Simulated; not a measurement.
# SnP (Fm-3m): phonon inputs changed, part 2 of 2

Aim: a phonon run on SnP (Fm-3m) at the usual settings, then tests of other inputs against it.

DFT PBEsol+D3(BJ), scalar-relativistic, plane waves, PAW.

So far, highest frequency on the path or at a solved wavevector (cm⁻¹): step 3 (phonons on a q mesh) 278; step 5 (q mesh 2×2×2, smearing width 0.05 eV) 278.

## Step 6: Test: coarser exchange-correlation grid

The change under test: coarser exchange-correlation grid. A coarse grid for exchange and correlation breaks translation symmetry slightly, which shows in the acoustic modes. Against the base run the input also has a 2×2×2 q mesh.

File input.yaml:

```yaml
crystal:
  lattice:
    - [0.0, 2.724397668, 2.724397668]
    - [2.724397668, 0.0, 2.724397668]
    - [2.724397668, 2.724397668, 0.0]
  atoms:
    - { symbol: Sn, position: [0.5, 0.5, 0.5] }
    - { symbol: P, position: [0.0, 0.0, 0.0] }
kpoints:
  mp_grid: { grid: [12, 12, 12] }
hamiltonian:
  xc: pbesol
  dispersion: d3bj
scf:
  occupations: { method: methfessel_paxton, width: 0.15 }
output:
  eigenvalues: true
phonons:
  method: dfpt
  qmesh: [2, 2, 2]
  temperatures: { t_max: 1000, t_step: 50 }
  qpath:
    path:
      - [[0.0, 0.0, 0.0], [0.5, 0.0, 0.5], [0.625, 0.25, 0.625]]
      - [[0.375, 0.375, 0.75], [0.0, 0.0, 0.0], [0.5, 0.5, 0.5], [0.5, 0.25, 0.75], [0.5, 0.0, 0.5]]
    npoints: 10
basis:
  xc_grid: 1
```

Run with:

```bash
> dft run input.yaml --threads 4 --pin off --max-ram 7168MiB --backend cpu --events-out ev --progress --plain --runs-dir out
```

Numbers of over 12 decimals in the logs are rounded to 6 here.

The log of the run:

```text
[...]
Crystal: 2 atoms, lattice volume = 40.443 Å³
Basis set: ecut = 420 eV, 749 PW (Γ)
Bands: 14, of which v1, the nominal top of the filled ones, is band 10 counted from 1 (9 counted from 0)
Symmetry: 48 space group operations
k-points: 72 of 1728
[...]
SCF iter   1: F=—  HF=-6690.741472 eV  |F-HF|=—  |Δ(HF+E_count)|=         —  Δρ=4.41e-3  dr2=1.20e-2  ethr=1.77e-3  ⟨swp⟩=5.6  Hψ=5968  notcnv=0
[...]
SCF iter   7: F=-6690.736491 eV  HF=-6690.736491 eV  |F-HF|=3.64e-12  |Δ(HF+E_count)|=   1.76e-9  S|Δr|=    0.00e0  Δρ=1.32e-7  dr2=3.24e-12  ethr=1.00e-12  ⟨swp⟩=9.8  Hψ=7584  notcnv=0
SCF 1 converged in 7 iterations: F = -6690.736491 eV  dr2 = 3.24e-12
[...]
SCF converged after 7 iterations
[...]
Free energy (F): -6690.736491 eV
[...]
Internal energy: -6690.737210 eV  (E = F + TS)
E sigma→0 (E₀):  -6690.736671 eV
Entropy (-TS):   0.000720 eV (0.360 meV/atom)
Fermi energy:    11.193884 eV
[...]
--- Band table (eV; the first three rows and the last of 72) ---
  k-point 0: bands = [... 6 lower, 9.7257, 9.7257, 9.7257, 9.7864, 16.7419, 16.7419, 16.7419, 17.3723]
  k-point 1: bands = [... 6 lower, 8.3264, 9.7320, 9.7320, 10.9930, 16.1389, 16.3951, 16.3951, 17.1231]
  k-point 2: bands = [... 6 lower, 6.8162, 9.7618, 9.7618, 11.8766, 15.2540, 15.2540, 15.4029, 17.5199]
  k-point 71: bands = [... 6 lower, 3.7857, 5.6376, 5.6376, 12.0294, 13.6422, 16.7134, 16.7134, 20.8001]
[...]
ASR residual: 8.825e-5 → 0.000e0 eV/Å²; symmetrization residual: 5.413e-6 eV/Å²
[...]
ASR residual per site (eV/Å²): 7.85e-6 8.83e-5
  Γ frequencies (cm⁻¹): 0.00 0.00 0.00 158.80 158.80 158.80
--- Phonons (arbitrary-q DFPT): 3 irreducible q on the 2×2×2 mesh ---
[...]
interpolated dispersion: 62 rows × 6 modes
[...]
```

Elapsed: 58 s, on 4 threads of Arm Neoverse N1, shared host; peak memory 0.95 GiB.

This step gave:

| Quantity | Value |
| --- | --- |
| sum-rule residual before enforcement | 8.83e-5 eV/Å² |
| highest frequency on the path or at a solved wavevector | 278.4 cm⁻¹ |
| highest optical mode at the zone centre (no LO-TO term) | 158.8 cm⁻¹ |
| lowest optical zone-centre mode | 158.8 cm⁻¹ |
| lowest mode on the q mesh (acoustic modes at Γ apart) | 62.89 cm⁻¹ |

Frequencies (cm⁻¹) solved at each irreducible wavevector; negative means imaginary. Frequencies by wavevector, by row:

```tsv
q in reciprocal lattice units	star	mode 1	mode 2	mode 3	mode 4	mode 5	mode 6
0 0 0	1	0	0	0	158.8	158.8	158.8
0 0 -0.5	4	118.9	118.9	175.3	240.3	240.3	263.4
0 -0.5 -0.5	3	62.9	62.9	91.1	216.3	216.3	278.4
```

Patterns of degenerate modes are one choice out of their space. The modes at Γ (shares of kinetic energy by element, %):

```tsv
mode	frequency (cm⁻¹)	symmetry	Sn %	P %
1	0.0	acoustic	79	21
2	0.0	acoustic	79	21
3	0.0	acoustic	79	21
4	158.8	T1u	21	79
5	158.8	T1u	21	79
6	158.8	T1u	21	79
```

With coarser exchange-correlation grid the modes at Γ move by less than 0.1 cm⁻¹.

## Step 7: Test: Fermi-Dirac smearing 0.25 eV

The change under test: Fermi-Dirac smearing 0.25 eV. Smearing changes how the states near the Fermi level or the gap screen a displacement. Against the base run the input also has a 2×2×2 q mesh.

input.yaml: that of step 6 with these lines changed.

```diff
@@ -14,3 +14,3 @@
 scf:
-  occupations: { method: methfessel_paxton, width: 0.15 }
+  occupations: { method: fermi_dirac, width: 0.25 }
 output:
@@ -26,3 +26 @@
     npoints: 10
-basis:
-  xc_grid: 1
```

The log of the run:

```text
band count auto-derived: 15 (N_el = 19.0; filled up to band 10; 14 by the electrons, moments and atoms)
[...]
Crystal: 2 atoms, lattice volume = 40.443 Å³
Basis set: ecut = 420 eV, 749 PW (Γ), exchange–correlation on 54×54×54 points (8 copies of the dense FFT grid, shifted against one another)
Bands: 15, of which v1, the nominal top of the filled ones, is band 10 counted from 1 (9 counted from 0)
Symmetry: 48 space group operations
k-points: 72 of 1728
[...]
SCF iter   1: F=—  HF=-6690.798394 eV  |F-HF|=—  |Δ(HF+E_count)|=         —  Δρ=4.46e-3  dr2=1.25e-2  ethr=1.77e-3  ⟨swp⟩=5.4  Hψ=6066  notcnv=0
[...]
SCF iter   9: F=-6690.793273 eV  HF=-6690.793273 eV  |F-HF|=7.28e-12  |Δ(HF+E_count)|=  2.76e-10  Δρ=1.23e-7  dr2=5.04e-12  ethr=1.00e-12  ⟨swp⟩=8.9  Hψ=6051  notcnv=0
SCF 1 converged in 9 iterations: F = -6690.793273 eV  dr2 = 5.04e-12
[...]
SCF converged after 9 iterations
Free energy (F): -6690.793273 eV
[...]
Internal energy: -6690.661824 eV  (E = F + TS)
E sigma→0 (E₀):  -6690.727549 eV
Entropy (-TS):   -0.131448 eV (-65.724 meV/atom)
Fermi energy:    11.127266 eV
[...]
--- Band table (eV; the first three rows and the last of 72) ---
  k-point 0: bands = [... 6 lower, 9.7256, 9.7256, 9.7256, 9.7872, 16.7420, 16.7420, 16.7420, 17.3733, ... 1 higher]
  k-point 1: bands = [... 6 lower, 8.3268, 9.7319, 9.7319, 10.9935, 16.1391, 16.3957, 16.3957, 17.1235, ... 1 higher]
  k-point 2: bands = [... 6 lower, 6.8166, 9.7617, 9.7617, 11.8770, 15.2547, 15.2547, 15.4032, 17.5207, ... 1 higher]
  k-point 71: bands = [... 6 lower, 3.7869, 5.6378, 5.6378, 12.0296, 13.6431, 16.7134, 16.7134, 20.8008, ... 1 higher]
[...]
ASR residual: 1.429e-4 → 0.000e0 eV/Å²; symmetrization residual: 2.648e-6 eV/Å²
[...]
ASR residual per site (eV/Å²): 1.43e-4 1.38e-4
  Γ frequencies (cm⁻¹): 0.00 0.00 0.00 156.62 156.62 156.62
--- Phonons (arbitrary-q DFPT): 3 irreducible q on the 2×2×2 mesh ---
[...]
interpolated dispersion: 62 rows × 6 modes
[...]
```

Elapsed: 55 s, on 4 threads; peak memory 0.94 GiB.

This step gave:

```yaml
sum_rule_residual_before_enforcement: 1.43e-4 eV/Å²
highest_frequency_on_the_path_or_at_a_solved_wavevector: 266.2 cm⁻¹
mean_frequency: 166.9 cm⁻¹
debye_temperature_second_moment: 333 K
logarithmic_mean_frequency: 153.1 cm⁻¹
highest_optical_mode_at_the_zone_centre_no_lo_to_term: 156.6 cm⁻¹
lowest_optical_zone_centre_mode: 156.6 cm⁻¹
lowest_mode_on_the_q_mesh_acoustic_modes_at_gamma_apart: 61.77 cm⁻¹
zero_point_energy_per_atom: 31.04 meV
heat_capacity_at_300_k: 23.49 J/(mol atoms K)
vibrational_entropy_at_300_k: 33.40 J/(mol atoms K)
```

Frequencies (cm⁻¹) solved at each irreducible wavevector; negative means imaginary. Frequencies by wavevector, by row:

```tsv
q in reciprocal lattice units	star	mode 1	mode 2	mode 3	mode 4	mode 5	mode 6
0 0 0	1	0	0	0	156.6	156.6	156.6
0 0 -0.5	4	117.7	117.7	172.8	235.7	235.7	257.2
0 -0.5 -0.5	3	61.8	61.8	90.5	210.8	210.8	266.2
```

Patterns of degenerate modes are one choice out of their space. Modes at Γ, with each element's share of the kinetic energy:

```tsv
mode	frequency (cm⁻¹)	symmetry	Sn %	P %
1	0.0	acoustic	79	21
2	0.0	acoustic	79	21
3	0.0	acoustic	79	21
4	156.6	T1u	21	79
5	156.6	T1u	21	79
6	156.6	T1u	21	79
```

With Fermi-Dirac smearing 0.25 eV the modes at Γ move by up to 2.2 cm⁻¹.

For the highest frequency on the path or at a solved wavevector, step 5 gave 278 cm⁻¹; this run, with occupations Fermi-Dirac and smearing width 0.25 eV, gives 266 cm⁻¹ (-4 %).

## Step 8: What came out

```json
{
  "highest optical mode at the zone centre (no LO-TO term), base": "159 cm⁻¹",
  "lowest optical zone-centre mode, base": "159 cm⁻¹",
  "highest optical mode at the zone centre (no LO-TO term), Methfessel-Paxton smearing 0.05 eV": "158 cm⁻¹",
  "lowest optical zone-centre mode, Methfessel-Paxton smearing 0.05 eV": "158 cm⁻¹",
  "highest optical mode at the zone centre (no LO-TO term), coarser exchange-correlation grid": "159 cm⁻¹",
  "lowest optical zone-centre mode, coarser exchange-correlation grid": "159 cm⁻¹",
  "highest optical mode at the zone centre (no LO-TO term), Fermi-Dirac smearing 0.25 eV": "157 cm⁻¹",
  "lowest optical zone-centre mode, Fermi-Dirac smearing 0.25 eV": "157 cm⁻¹"
}
```

In words: Of the tests that ran, the largest move (2.2 cm⁻¹) comes with Fermi-Dirac smearing 0.25 eV. With finite displacements in the unit cell alone the run was refused at the start: finite displacements without a supercell. With Methfessel-Paxton smearing 0.05 eV the modes at Γ move by up to 0.4 cm⁻¹. With coarser exchange-correlation grid the modes at Γ move by less than 0.1 cm⁻¹. With Fermi-Dirac smearing 0.25 eV the modes at Γ move by up to 2.2 cm⁻¹. With no gap, or one that is small against the smearing, the frequencies hang on the k mesh and the smearing, most of all near Kohn anomalies. The phonon runs are without spin polarisation, although the cell has an odd electron count. Spin-orbit coupling is left out, which can matter for the heavy elements here. A phonon run warned that its eigensolver left some bands unconverged in a pass. In the phonons the program treats the change of the C6 weights of the dispersion term with coordination only in part. These are harmonic frequencies at zero temperature: anharmonic shifts, linewidths and thermal expansion are left out.

[Logs are printed without paths, hosts, clocks, repeated set-up lines and the standing remarks that a program may print on its own settings, such as how far it seeks lower states.]

[Hosts, paths, dates, database ids (printed as entryN), source tags and the programs' standing remarks are cut or masked in the printed files.]
